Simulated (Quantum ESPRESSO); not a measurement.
Records of electronic-structure calculations.

```
HfS2 (P-3m1): modes at Γ and the response to a field
1.0
     3.54950    0.00000    0.00000
    -1.77475    3.07396    0.00000
     0.00000    0.00000    5.67529
Hf S
1 2
Direct
  0.00000 0.00000 0.00000
  0.66667 0.33333 0.74599
  0.33333 0.66667 0.25401
# method: DFT LDA, scalar-relativistic, plane waves, PseudoDojo norm-conserving pseudopotentials
# program: Quantum ESPRESSO 7.5
# settings of one run: cutoff 58 Ry, 9×9×4 k-mesh, fixed occupations, response threshold 1.00e-18, field response on, q point (0, 0, 0)
# notes: The field response is not converged in its k mesh. ε∞, the Born charges and what follows from them are probably not converged in the k mesh. Left out of this account: PBE with PseudoDojo NC, since it is gradient-corrected and no frozen-mode check or second program bears its response out. What is said of the levels holds for those shown. These are harmonic frequencies at zero temperature: anharmonic shifts and linewidths and thermal expansion are left out. Spin-orbit coupling is left out, which can matter for the heavy elements here. The structure comes from a database and need not be the phase that is stable at ambient conditions.
# space group after relaxation: P-3m1
# volume per atom: 20.6 Å³
# gap on the k-mesh: 0.654 eV
# highest optical zone-centre mode (no LO-TO term): 334.8 cm⁻¹
# lowest optical zone-centre mode: 154.7 cm⁻¹
# highest mode moved by the LO-TO term (probably not converged in the k mesh): 326.9 cm⁻¹
# mean high-frequency dielectric constant (probably not converged in the k mesh): 10.7
# largest Born charge in size (third of the trace) (probably not converged in the k mesh): 5.41 e
# mean static dielectric constant (probably not converged in the k mesh): 34.5
# imaginary optical modes at the zone centre (no q mesh in this session): none
```

Wall times in the study that this comes from, which may hold more runs than are used here (LDA, HfS2, 3 atoms), on shared hosts:

| program | run | k-mesh | cutoff | hardware | runs | wall time |
| --- | --- | --- | --- | --- | --- | --- |
| Quantum ESPRESSO's pw.x | SCF | 6×6×4 | 58 Ry | 4 MPI ranks of Arm Neoverse V1 | 1 | 6.5 s |
| Quantum ESPRESSO's pw.x | cell relaxation | 9×9×4 | 70 Ry | 4 MPI ranks of Arm Neoverse V1 | 1 | 3.8 min |
| Quantum ESPRESSO's pw.x | SCF | 9×9×4 | 58 Ry | 4 MPI ranks of Arm Neoverse V1 | 1 | 16 s |
| Quantum ESPRESSO's ph.x | phonons by linear response | 9×9×4 | 58 Ry | 4 MPI ranks of Arm Neoverse V1 | 1 | 6.6 min |
| Quantum ESPRESSO's dynmat.x | zone-centre modes, IR and Raman | 9×9×4 | 58 Ry | 1 thread of Arm Neoverse V1 | 4 | 0.45 s each |

Each time is that of one step. Some steps read the files of earlier runs, which need not all be listed here.

[Host names and launcher messages were left out of these logs when they were recorded.]

[Logs are printed without paths, hosts, clocks, repeated set-up lines and the standing remarks that a program may print on its own settings, such as how far it seeks lower states.]

[Hosts, paths, dates, database ids (printed as entryN), source tags and the programs' standing remarks are cut or masked in the printed files.]
